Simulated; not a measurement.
Computed results, one entry a study.

```json
{"subject": "How InPd (Pm-3m) expands on warming", "lattice_ang": [[3.2143, 0.0, 0.0], [0.0, 3.2143, 0.0], [0.0, 0.0, 3.2143]], "atoms": [["In", 0.0, 0.0, 0.0], ["Pd", 0.5, 0.5, 0.5]], "method": "DFT LDA, scalar-relativistic, plane waves, PAW", "program": "unnamed code", "settings_of_one_run": "cutoff 487.2 eV, 16×16×16 k-mesh, Methfessel-Paxton occupations, smearing width 0.2 eV, search for lower states off, highest temperature 650 K, 4×4×4 q-mesh, PAW set soft 2", "cost": "5 runs, 34 min in all on 8 threads of Arm Neoverse V2, shared host (the runs of this entry)", "notes": "The program’s warnings: thermal expansion settings.", "results": {"settings_of_these_figures": "LDA, 487.2 eV, k 16×16×16, q 4×4×4", "volume_expansion_coefficient_at_298_k": "59.17 1e-6/K", "c_p_at_298_k": "26.01 J/mol-atom/K", "entropy_at_298_k": "45.26 J/mol-atom/K", "isothermal_bulk_modulus_at_298_k": "133.0 GPa", "grueneisen_parameter_at_298_k": "3.254", "volume_at_298_k": "16.88 Å³/atom", "principal_linear_expansion_coefficients_at_298_k": "19.72, 19.72, 19.72 1e-6/K"}}
```

[Logs are printed without paths, hosts, clocks, repeated set-up lines and the standing remarks that a program may print on its own settings, such as how far it seeks lower states.]

[Hosts, paths, dates, database ids (printed as entryN), source tags and the programs' standing remarks are cut or masked in the printed files.]

[A step with changed settings may run another functional than the one named; its input shows which.]
